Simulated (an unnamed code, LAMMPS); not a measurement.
## Molecular dynamics of glassy 66SiO2-15Li2O-9CaO-9BaO (mol %) (149 atoms)

Wanted: a short trajectory of glassy 66SiO2-15Li2O-9CaO-9BaO (mol %) (149 atoms) with its pair distributions.

Program: the unnamed code. Level of theory: Kohn-Sham DFT, PBE, PAW (set soft_2), plane waves. Results are calculated unless marked as measured.

## 1. The starting structure

The cell holds 149 atoms: 35 Si, 16 Li, 5 Ca, 5 Ba and 88 O. Its edges and angles: a = 12.599 Å, b = 12.599 Å, c = 12.599 Å, α = 90.0°, β = 90.0°, γ = 90.0°. 149 atoms (35 Si, 16 Li, 5 Ca, 5 Ba, 88 O) placed at random at 2.75 g/cm³, melted at 4000 K for 10 ps at fixed volume with the Morse and Coulomb pair potential with partial charges (Pedone, Malavasi, Menziani, Cormack and Segre, J. Phys. Chem. B 110, 11780 (2006)). Quenched from 4000 K to 300 K at 50 K/ps and fixed volume, held 10 ps at zero pressure.

What the set-up can't give: The quench rate of 50 K/ps far exceeds what a furnace or splat quench reaches, so expect more defects and frozen-in strain than in a real sample. The starting topology of bonds comes from the classical model, and needn't be the one that DFT or experiment would give. Sampling is at Γ alone, for a cell whose shortest periodic width is 13 Å. Spin–orbit coupling is left out, which matters for the levels of the heavy elements.

## 2. The classical run that made the cell

A classical potential makes the cell.

This step: classical MD, Morse and Coulomb pair potential with partial charges (Pedone, Malavasi, Menziani, Cormack and Segre, J. Phys. Chem. B 110, 11780 (2006)) (LAMMPS 22 Jul 2025 - Update 4).

File in.lmp:

```
# melt-quench of Si35Li16Ca5Ba5O88
units metal
atom_style charge
boundary p p p
region box block 0 12.7035 0 12.7035 0 12.7035
create_box 5 box
mass 1 28.0850   # Si
mass 2 6.9400   # Li
mass 3 40.0780   # Ca
mass 4 137.3270   # Ba
mass 5 15.9990   # O
create_atoms 1 random 35 765427 NULL overlap 1.5 maxtry 2000
create_atoms 2 random 16 765434 NULL overlap 1.5 maxtry 2000
create_atoms 3 random 5 765441 NULL overlap 1.5 maxtry 2000
create_atoms 4 random 5 765448 NULL overlap 1.5 maxtry 2000
create_atoms 5 random 88 765455 NULL overlap 1.5 maxtry 2000
pair_style hybrid/overlay pedone 5.5 coul/long 8.0
pair_coeff * * coul/long
pair_coeff 1 5 pedone 0.340554 2.006700 2.100000 1   # Si-O
pair_coeff 2 5 pedone 0.001114 3.429506 2.681360 1   # Li-O
pair_coeff 3 5 pedone 0.030211 2.241334 2.923245 5   # Ca-O
pair_coeff 4 5 pedone 0.065011 1.547596 3.393410 5   # Ba-O
pair_coeff 5 5 pedone 0.042395 1.379316 3.618701 22   # O-O
set type 1 charge 2.4
set type 2 charge 0.6
set type 3 charge 1.2
set type 4 charge 1.2
set type 5 charge -1.2
kspace_style pppm 1.0e-4
neigh_modify delay 0 every 1 check yes
thermo_style custom step time temp pe press density
thermo_modify norm yes
timestep 0.002
thermo 100
# [... 15 lines left out ...]
fix md all nvt temp 4000 300 0.2
run 37000 post no
unfix md
thermo 1666
fix md all npt temp 300 300 0.2 iso 0 0 2
run 5000 post no
unfix md
write_dump all custom glass.dump id type xs ys zs modify sort id
```

Launch:

```console
> lmp -in in.lmp -log none -nocite
```

Numbers of over 12 decimals in the logs are rounded to 6 here.

The log of the run:

```text
LAMMPS (22 Jul 2025 - Update 4)
Created orthogonal box = (0 0 0) to (12.7035 12.7035 12.7035)
Created 35 atoms
Created 16 atoms
Created 5 atoms
Created 5 atoms
Created 88 atoms
PPPM initialization ...
  G vector (1/distance) = 0.38876475
  grid = 15 15 15
  estimated relative force accuracy = 3.9657903e-05
   Step          Time           Temp          PotEng         Press         Density
         0   0              0             -2.6987498      654550.06      2.7450123
        95   0.19           0             -13.952059     -1957.5263      2.7450123
95 steps with 149 atoms
Minimization stats:
  Stopping criterion = energy tolerance
  Energy initial, next-to-last, final =
     -2.69874984735036  -13.9511548657619  -13.9520585950963
  Force two-norm initial, final = 360.04946 3.3361878
  Iterations, force evaluations = 95 123
   Step          Time           Temp          PotEng         Press         Density
         0   0              4000          -13.952059      37911.467      2.7450123
       500   1              1878.103      -13.798993      11892.773      2.7450123
      1000   2              1872.465      -13.841603      10601.067      2.7450123
1000 steps with 149 atoms
   Step          Time           Temp          PotEng         Press         Density
      1000   2              1872.465      -13.841603      10601.067      2.7450123
      1666   3.332          4286.8231     -13.438967      49602.153      2.7450123
      2499   4.998          4024.6044     -13.469667      43990.647      2.7450123
      3332   6.664          4236.028      -13.486371      56974.268      2.7450123
      4165   8.33           4710.8949     -13.472536      52141.4        2.7450123
      4998   9.996          3933.0234     -13.477048      24648.15       2.7450123
      5831   11.662         3826.7203     -13.384176      77646.562      2.7450123
[... 1 line left out ...]
5000 steps with 149 atoms
   Step          Time           Temp          PotEng         Press         Density
[... 12 lines left out ...]
37000 steps with 149 atoms
   Step          Time           Temp          PotEng         Press         Density
[... 1 line left out ...]
     43316   86.632         276.49016     -14.103155     -4413.0536      2.796003
     44982   89.964         317.71847     -14.101762     -7414.8854      2.7882429
     46648   93.296         301.67569     -14.100993      6533.4036      2.8323848
     48000   96             318.03703     -14.102912      3289.1132      2.8137279
5000 steps with 149 atoms
```

## 3. Dynamics at 600 K

A Nosé–Hoover thermostat steers the temperature while disturbing the dynamics little. The time step is 1.0 fs.

File input.yaml:

```yaml
crystal:
  lattice:
    - [12.59923, 0.0, 0.0]
    - [0.0, 12.59923, 0.0]
    - [0.0, 0.0, 12.59923]
  atoms:
    - { symbol: Si, position: [0.46893, 0.28305, 0.27436] }
    - { symbol: Si, position: [0.19549, 0.12865, 0.8598] }
    - { symbol: Si, position: [0.01529, 0.06774, 0.56369] }
    - { symbol: Si, position: [0.5662, 0.53381, 0.09601] }
    - { symbol: Si, position: [0.86383, 0.27251, 0.16783] }
    - { symbol: Si, position: [0.02116, 0.48419, 0.71508] }
    - { symbol: Si, position: [0.63324, 0.4695, 0.63369] }
    - { symbol: Si, position: [0.37316, 0.0675, 0.25013] }
    - { symbol: Si, position: [0.84037, 0.01602, 0.11933] }
    - { symbol: Si, position: [0.7245, 0.53024, 0.29626] }
    - { symbol: Si, position: [0.45853, 0.40634, 0.76376] }
    - { symbol: Si, position: [0.654, 0.97592, 0.66442] }
    - { symbol: Si, position: [0.7549, 0.3113, 0.39952] }
    - { symbol: Si, position: [0.51349, 0.816, 0.56328] }
    - { symbol: Si, position: [0.29984, 0.9346, 0.73988] }
    - { symbol: Si, position: [0.5133, 0.87697, 0.32558] }
    - { symbol: Si, position: [0.27895, 0.40467, 0.16753] }
    - { symbol: Si, position: [0.07703, 0.32459, 0.26488] }
    - { symbol: Si, position: [0.44913, 0.45533, 0.46094] }
    - { symbol: Si, position: [0.75126, 0.57855, 0.93577] }
    - { symbol: Si, position: [0.2262, 0.49638, 0.57489] }
    - { symbol: Si, position: [0.93996, 0.66996, 0.55402] }
    - { symbol: Si, position: [0.4823, 0.88726, 0.91627] }
    - { symbol: Si, position: [0.8346, 0.32368, 0.62939] }
    - { symbol: Si, position: [0.17781, 0.80411, 0.0587] }
    - { symbol: Si, position: [0.70539, 0.66607, 0.50001] }
    - { symbol: Si, position: [0.04195, 0.75322, 0.26268] }
    - { symbol: Si, position: [0.28816, 0.7347, 0.59146] }
    - { symbol: Si, position: [0.38818, 0.68025, 0.01903] }
    - { symbol: Si, position: [0.06521, 0.54725, 0.38597] }
    - { symbol: Si, position: [0.77969, 0.33319, 0.95236] }
    - { symbol: Si, position: [0.53781, 0.31349, 0.98133] }
    [... 111 atom lines left out ...]
    - { symbol: O, position: [0.47593, 0.37164, 0.88834] }
    - { symbol: O, position: [0.86269, 0.02867, 0.85496] }
    - { symbol: O, position: [0.96553, 0.59472, 0.45087] }
    - { symbol: O, position: [0.66594, 0.28005, 0.93278] }
    - { symbol: O, position: [0.54766, 0.4426, 0.54097] }
    - { symbol: O, position: [0.47751, 0.20821, 0.00012] }
kpoints:
  mp_grid: { grid: [1, 1, 1] }
hamiltonian:
  xc: pbe
scf:
  occupations: { method: fixed }
output:
  forces: true
md:
  timestep: 1.0
  n_steps: 83
  ensemble: nvt_nose_hoover
  temperature: 600
  initial_velocities: maxwell_boltzmann
  seed: 1185
```

Launch:

```console
> dft run input.yaml --threads 4 --pin off --max-ram 8192MiB --backend cpu --events-out ev --progress --plain --runs-dir out
```

The log of the run:

```text
Warning: md: disabling space-group detection — thermal motion breaks the input geometry's symmetry, so no spatial operation reduces the k-mesh or symmetrises the density; time reversal is kept, so that k and −k are solved as one point where they differ and the mesh holds both, and exact exchange and, on two spinor components, a DFT+U term hold to it where the run has them: [...]
Engine: dft, aarch64-unknown-linux-gnu
Pseudopotentials: kind: paw
Pseudopotential: Si, paw, valence charge 4, recommended cutoff 420 eV (normal), Si.paw
Pseudopotential: Li, paw, valence charge 3, recommended cutoff 420 eV (normal), Li.paw
Pseudopotential: Ca, paw, valence charge 10, recommended cutoff 420 eV (normal), Ca.paw
Pseudopotential: Ba, paw, valence charge 10, recommended cutoff 420 eV (normal), Ba.paw
Pseudopotential: O, paw, valence charge 6, recommended cutoff 420 eV (normal), O.paw
[... 5 lines on functional and potentials left out ...]
Crystal: 149 atoms, lattice volume = 2000.009 Å³
Basis set: ecut = 420 eV, 39127 PW (Γ), exchange–correlation on 180×180×180 points (8 copies of the dense FFT grid, shifted against one another)
Bands: 557, of which v1, the nominal top of the filled ones, is band 408 counted from 1 (407 counted from 0)
Symmetry: 1 space group operations
k-points: 1
[... 11 lines on functional and potentials left out ...]
Initial density: superposition of atomic densities (neutral atoms: chi_scale 0, normalization atom), corrected by the library's trained network
Initial wavefunctions: pseudopotential atomic-orbital guess
Functional: x = pbe(κ = 0.804, μ = 0.219515), c = pbe(β = 0.066725)
SCF iter   1: F=—  HF=-114462.948644 eV  |F-HF|=—  |Δ(HF+E_count)|=         —  Δρ=2.00e-3  dr2=1.00e-1  ethr=1.77e-3  ⟨swp⟩=6.0  Hψ=1924  notcnv=0  defer=147
preconditioner: auto → Resta (q_TF=auto, 2.350 Å⁻¹)  ε∞=3.1  [insulator: Δε(μ)=3.320 eV  Ē_g=15.895 eV  n_scr=460 (ndim 8)  ℏωp=23.0 eV  f_vac=0.119  ε∞_Penn≈3.1]
SCF iter   2: F=—  HF=-114462.959128 eV  |F-HF|=—  |Δ(HF+E_count)|=   1.05e-2  Δρ=1.05e-3  dr2=2.40e-2  ethr=1.22e-5  ⟨swp⟩=4.0  Hψ=885  notcnv=0  defer=147
SCF iter   3: F=—  HF=-114462.964194 eV  |F-HF|=—  |Δ(HF+E_count)|=   5.07e-3  Δρ=4.64e-4  dr2=6.60e-3  ethr=2.94e-6  ⟨swp⟩=3.0  Hψ=719  notcnv=0  defer=126
automatic band count: iteration 3 solves 536 bands in place of 557: the levels show a gap, and the empty bands left out lie too high to hold charge; the band table lists the bands solved (type scf.n_extra_bands for more)
SCF iter   4: F=—  HF=-114462.964406 eV  |F-HF|=—  |Δ(HF+E_count)|=   2.13e-4  Δρ=1.48e-4  dr2=5.04e-4  ethr=8.09e-7  ⟨swp⟩=3.0  Hψ=725  notcnv=0  defer=126
SCF iter   5: F=—  HF=-114462.964516 eV  |F-HF|=—  |Δ(HF+E_count)|=   1.10e-4  Δρ=8.55e-5  dr2=1.31e-4  ethr=6.18e-8  ⟨swp⟩=2.0  Hψ=727  notcnv=0  defer=126
SCF iter   6: F=—  HF=-114462.964528 eV  |F-HF|=—  |Δ(HF+E_count)|=   1.16e-5  Δρ=2.79e-5  dr2=1.36e-5  ethr=1.60e-8  ⟨swp⟩=2.0  Hψ=747  notcnv=0  defer=126
SCF iter   7: F=—  HF=-114462.965360 eV  |F-HF|=—  |Δ(HF+E_count)|=   8.32e-4  Δρ=9.90e-6  dr2=1.77e-6  ethr=1.67e-9  ⟨swp⟩=2.0  Hψ=944  notcnv=0  defer=126
SCF iter   8: F=—  HF=-114462.965362 eV  |F-HF|=—  |Δ(HF+E_count)|=   1.87e-6  Δρ=7.16e-6  dr2=8.54e-7  ethr=2.17e-10  ⟨swp⟩=3.0  Hψ=775  notcnv=0  defer=126
SCF iter   9: F=-114462.965362 eV  HF=-114462.965362 eV  |F-HF|=3.11e-8  |Δ(HF+E_count)|=   2.10e-8  Δρ=1.45e-6  dr2=4.13e-8  ethr=1.23e-11  ⟨swp⟩=3.0  Hψ=1739  notcnv=0
SCF 1 converged in 9 iterations: F = -114462.965362 eV  dr2 = 4.13e-8
  greatest PAW one-centre occupation: 1.000 electrons in one spin orbital (limit 2), on the Li atom at site 43 (counted from 0), in its partial waves of l = 0
md step     0: t =     0.00 fs  T =   600.0 K  F+E_penalty+E_count = -114462.96536194 eV  E_kin = 11.478288 eV  conserved = -114451.48707404 eV  (9 SCF iters)
[... from here on, the SCF cycles and remarks between the steps are left out ...]
md step     1: t =     1.00 fs  T =   614.6 K  F+E_penalty+E_count = -114463.24916753 eV  E_kin = 11.758154 eV  conserved = -114451.49100653 eV  (9 SCF iters)
md step     2: t =     2.00 fs  T =   639.2 K  F+E_penalty+E_count = -114463.72485652 eV  E_kin = 12.228178 eV  conserved = -114451.49660053 eV  (9 SCF iters)
md step     3: t =     3.00 fs  T =   669.1 K  F+E_penalty+E_count = -114464.30284048 eV  E_kin = 12.800056 eV  conserved = -114451.50246466 eV  (9 SCF iters)
md step     4: t =     4.00 fs  T =   699.4 K  F+E_penalty+E_count = -114464.88727411 eV  E_kin = 13.378988 eV  conserved = -114451.50741162 eV  (9 SCF iters)
md step     5: t =     5.00 fs  T =   725.7 K  F+E_penalty+E_count = -114465.39472349 eV  E_kin = 13.882074 eV  conserved = -114451.51074648 eV  (5 SCF iters)
md step     6: t =     6.00 fs  T =   744.9 K  F+E_penalty+E_count = -114465.76559449 eV  E_kin = 14.249742 eV  conserved = -114451.51230363 eV  (4 SCF iters)
md step     7: t =     7.00 fs  T =   755.3 K  F+E_penalty+E_count = -114465.96758347 eV  E_kin = 14.449380 eV  conserved = -114451.51228760 eV  (4 SCF iters)
md step     8: t =     8.00 fs  T =   756.6 K  F+E_penalty+E_count = -114465.99329822 eV  E_kin = 14.473199 eV  conserved = -114451.51105426 eV  (4 SCF iters)
md step     9: t =     9.00 fs  T =   749.2 K  F+E_penalty+E_count = -114465.85531608 eV  E_kin = 14.333471 eV  conserved = -114451.50893450 eV  (4 SCF iters)
md step    10: t =    10.00 fs  T =   734.8 K  F+E_penalty+E_count = -114465.58118698 eV  E_kin = 14.057577 eV  conserved = -114451.50618551 eV  (9 SCF iters)
md step    11: t =    11.00 fs  T =   715.3 K  F+E_penalty+E_count = -114465.20924927 eV  E_kin = 13.683750 eV  conserved = -114451.50303882 eV  (4 SCF iters)
md step    12: t =    12.00 fs  T =   693.0 K  F+E_penalty+E_count = -114464.78474096 eV  E_kin = 13.257102 eV  conserved = -114451.49976668 eV  (4 SCF iters)
md step    13: t =    13.00 fs  T =   670.4 K  F+E_penalty+E_count = -114464.35528620 eV  E_kin = 12.825060 eV  conserved = -114451.49670408 eV  (4 SCF iters)
md step    14: t =    14.00 fs  T =   649.9 K  F+E_penalty+E_count = -114463.96549276 eV  E_kin = 12.431997 eV  conserved = -114451.49419771 eV  (4 SCF iters)
md step    15: t =    15.00 fs  T =   633.2 K  F+E_penalty+E_count = -114463.65151919 eV  E_kin = 12.113891 eV  conserved = -114451.49250276 eV  (4 SCF iters)
md step    16: t =    16.00 fs  T =   621.8 K  F+E_penalty+E_count = -114463.43710561 eV  E_kin = 11.894432 eV  conserved = -114451.49170415 eV  (3 SCF iters)
md step    17: t =    17.00 fs  T =   616.0 K  F+E_penalty+E_count = -114463.33209691 eV  E_kin = 11.783530 eV  conserved = -114451.49173697 eV  (3 SCF iters)
md step    18: t =    18.00 fs  T =   615.7 K  F+E_penalty+E_count = -114463.33330242 eV  E_kin = 11.778109 eV  conserved = -114451.49245822 eV  (4 SCF iters)
md step    19: t =    19.00 fs  T =   620.2 K  F+E_penalty+E_count = -114463.42667064 eV  E_kin = 11.864218 eV  conserved = -114451.49371727 eV  (4 SCF iters)
md step    20: t =    20.00 fs  T =   628.3 K  F+E_penalty+E_count = -114463.58980055 eV  E_kin = 12.019539 eV  conserved = -114451.49537230 eV  (9 SCF iters)
md step    21: t =    21.00 fs  T =   638.6 K  F+E_penalty+E_count = -114463.79442229 eV  E_kin = 12.215886 eV  conserved = -114451.49727637 eV  (4 SCF iters)
md step    22: t =    22.00 fs  T =   649.3 K  F+E_penalty+E_count = -114464.00896973 eV  E_kin = 12.421799 eV  conserved = -114451.49926296 eV  (4 SCF iters)
md step    23: t =    23.00 fs  T =   658.9 K  F+E_penalty+E_count = -114464.20146009 eV  E_kin = 12.605446 eV  conserved = -114451.50113663 eV  (4 SCF iters)
[...]
md step    76: t =    76.00 fs  T =   639.6 K  F+E_penalty+E_count = -114464.59443816 eV  E_kin = 12.236622 eV  conserved = -114451.50350070 eV  (4 SCF iters)
md step    77: t =    77.00 fs  T =   630.1 K  F+E_penalty+E_count = -114464.43230792 eV  E_kin = 12.053315 eV  conserved = -114451.50264849 eV  (3 SCF iters)
md step    78: t =    78.00 fs  T =   621.1 K  F+E_penalty+E_count = -114464.28160176 eV  E_kin = 11.882173 eV  conserved = -114451.50127341 eV  (4 SCF iters)
md step    79: t =    79.00 fs  T =   613.8 K  F+E_penalty+E_count = -114464.16162620 eV  E_kin = 11.742099 eV  conserved = -114451.49978449 eV  (4 SCF iters)
md step    80: t =    80.00 fs  T =   609.1 K  F+E_penalty+E_count = -114464.09251864 eV  E_kin = 11.652659 eV  conserved = -114451.49871195 eV  (9 SCF iters)
md step    81: t =    81.00 fs  T =   607.8 K  F+E_penalty+E_count = -114464.08756737 eV  E_kin = 11.626702 eV  conserved = -114451.49841660 eV  (4 SCF iters)
md step    82: t =    82.00 fs  T =   609.8 K  F+E_penalty+E_count = -114464.14793490 eV  E_kin = 11.665228 eV  conserved = -114451.49895392 eV  (4 SCF iters)
md step    83: t =    83.00 fs  T =   614.6 K  F+E_penalty+E_count = -114464.26193948 eV  E_kin = 11.756657 eV  conserved = -114451.50011481 eV  (9 SCF iters)
SCF converged after 9 iterations
Free energy (F): -114464.261939 eV
Harris-Foulkes:  -114464.261939 eV  (|F-HF|=1.71e-8)
Internal energy: -114464.261939 eV  (E = F + TS)
E sigma→0 (E₀):  -114464.261939 eV
Fermi energy:    4.187334 eV
--- Per-component energies (eV) ---
  E_band       = -4695.903616
  E_kinetic    = 19819.785183
  E_local      = -52167.200173  (includes V_loc(G=0)·N_el)
  E_nonlocal   = 5134.131266
  E_hartree    = 19159.102169
  E_xc         = -10213.507701
  E_vxc        = -11797.307565  (∫ρ·V_xc dr)
  E_paw        = -62674.760310  (= ΣΔE_a)
  E_vpaw       = -4003.732916  (= ΣTr[D̂ρ^β])
  E_aug_tail   = 0.221847  (compensation charges beyond the density's cutoff)
  E_ewald      = -33522.034220
  E_smearing   = -0.000000  (= −TS)
  E_closure    = 0.000000  (closes the sum)
  Σ components = -114464.261939   (vs F -114464.261939, Δ=0.00e0)
--- Forces (eV/Å), atoms counted from 1 ---
  atom   1  Si     0.08410031    -0.08311821     1.99657169
  atom   2  Si     0.93406214     0.65252837     0.41011681
  atom   3  Si    -1.96664891     2.36093147     2.37635506
  atom   4  Si    -2.57661147     1.22152339     1.07285442
  atom   5  Si    -0.77444885     2.14674894     1.64596286
  atom   6  Si     0.30922742     1.07349700     3.66411090
  atom   7  Si    -0.33242728    -1.61637678     1.59571265
  atom   8  Si    -0.83348176    -1.95955751     0.21913523
  atom   9  Si    -3.25168600     0.63942540     1.91677786
  atom  10  Si     0.37784108     3.46801653     0.06742827
  atom  11  Si    -1.36718856     3.08087483     3.41504919
  atom  12  Si    -1.51549921     1.89155998    -1.10573329
  atom  13  Si     1.18133683    -0.75780869    -0.98324665
  atom  14  Si    -2.38702287    -0.22494710     1.12388277
[...]
atom 148  O     -1.59541071     0.11446967     0.64917572
  atom 149  O      0.78387848    -0.10577771    -0.63187347
  max |Σ_I F_I| component: 9.63e-5 eV/Å
--- MD trajectory: 83 steps, t = 0.0 → 83.0 fs ---
  final state: T = 614.6 K   F+E_penalty+E_count = -114464.26193948 eV   E_kin = 11.756657 eV
  conserved energy: peak-to-peak 2.523e-2 eV (1.693e-4 eV/atom) over 83.0 fs
```

Run time: 24 min. Hardware: 4 threads of Arm Neoverse V2, shared host; peak memory 3 GiB; 1.5 h of CPU time.

The program notes that it switched symmetry off.

Rows from the run:

| time (fs) | T (K) | potential (meV/atom) | conserved (meV/atom) |
| --- | --- | --- | --- |
| 0.0 | 600 | 0.0 | 0.00 |
| 6.0 | 745 | -18.8 | -0.17 |
| 11.0 | 715 | -15.1 | -0.11 |
| 17.0 | 616 | -2.5 | -0.03 |
| 22.0 | 649 | -7.0 | -0.08 |
| 28.0 | 650 | -7.5 | -0.11 |
| 33.0 | 584 | 0.8 | -0.04 |
| 39.0 | 644 | -7.3 | -0.09 |
| 44.0 | 720 | -17.4 | -0.12 |
| 50.0 | 699 | -15.2 | -0.08 |
| 55.0 | 661 | -10.8 | -0.08 |
| 61.0 | 655 | -10.7 | -0.08 |
| 66.0 | 686 | -15.4 | -0.12 |
| 72.0 | 676 | -15.0 | -0.12 |
| 77.0 | 630 | -9.8 | -0.10 |
| 83.0 | 615 | -8.7 | -0.09 |

Mean square displacement from the first frame to the last: Si 0.061 Å², Li 0.39 Å², Ca 0.17 Å², Ba 0.062 Å², O 0.098 Å².

[end of part 1 of 3]

[Logs are printed without paths, hosts, clocks, repeated set-up lines and the standing remarks that a program may print on its own settings, such as how far it seeks lower states.]

[Hosts, paths, dates, database ids (printed as entryN), source tags and the programs' standing remarks are cut or masked in the printed files.]
